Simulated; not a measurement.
In doubt: masses and optical values from hybrid runs of this build are listed as unsure (in some of the runs), which bears on the screening that GW takes from such a start.

The crystal is CaSnO3 (R-3).

It takes space group R-3 (No. 148, trigonal). The conventional cell has a = 5.487 Å, b = 5.487 Å, c = 15.287 Å, α = 90.00°, β = 90.00°, γ = 120.00°. Ca has 6 O at 2.29 to 2.57 Å nearest. Sn has 6 O at 2.01 to 2.06 Å nearest. Nearest to O lie 2 Sn at 2.01 to 2.06 Å and 2 Ca at 2.29 to 2.57 Å. Farther neighbours and most contacts between anions are not listed.

```yaml
crystal:
  lattice:
    - [2.74352, 1.58397, 5.09550]
    - [-2.74352, 1.58397, 5.09550]
    - [0.00000, -3.16794, 5.09550]
  atoms:
    - { symbol: Ca, position: [0.63300, 0.63300, 0.63300] }
    - { symbol: Ca, position: [0.36700, 0.36700, 0.36700] }
    - { symbol: Sn, position: [0.84470, 0.84470, 0.84470] }
    - { symbol: Sn, position: [0.15530, 0.15530, 0.15530] }
    - { symbol: O, position: [0.80000, 0.04000, 0.44700] }
    - { symbol: O, position: [0.04000, 0.44700, 0.80000] }
    - { symbol: O, position: [0.44700, 0.80000, 0.04000] }
    - { symbol: O, position: [0.20000, 0.96000, 0.55300] }
    - { symbol: O, position: [0.96000, 0.55300, 0.20000] }
    - { symbol: O, position: [0.55300, 0.20000, 0.96000] }
```

The cell and positions come from the Crystallography Open Database and are kept as given unless a step says otherwise.

Gaps computed with an electronic-structure code without a self-energy: HSE06 5.03 eV.

Q: Estimate the G0W0@HSE06 gap with 4×4×4 mesh, 853 empty bands, screening to 200 eV, hard PAW files.

About 6.02 eV: on its mesh the run moves the gap from 5.05 eV by +0.99 eV, and the mesh misses the edges by 0.02 eV. Bands and cutoff are finite, so the gap is not at the basis limit. The miss can reach some tenths of an eV and take either sign; the mesh is an error of its own. The many-body steps are scalar-relativistic: spin-orbit coupling is not in them.

Measured cost of the runs behind these results (HSE06, CaSnO3, 10 atoms, k-mesh 4×4×4), all on 1 × NVIDIA H100 80GB HBM3 (shared by up to 3 runs) with 3 threads of AMD EPYC 7R13 (Zen 3), shared host:

| run | cutoff | empty bands | screening cutoff | frequencies | wall time |
| --- | --- | --- | --- | --- | --- |
| SCF and bands | 420 eV | – | – | – | 30 s |
| G0W0 | 930 eV | 853 | 200 eV | contour deformation | 7 min |

[Paths, hosts, dates, memory and timing lines, banners, echoed tables and standing remarks are left out of the program output.]

[Logs are printed without paths, hosts, clocks, repeated set-up lines and the standing remarks that a program may print on its own settings, such as how far it seeks lower states.]

[Runs of the session that timed out or met a known fault of the program may be left out.]

[Cells called generated may have been cut or substituted from an entry of the Crystallography Open Database or the Materials Project.]

[Hosts, paths, dates, database ids (printed as entryN), source tags and the programs' standing remarks are cut or masked in the printed files.]
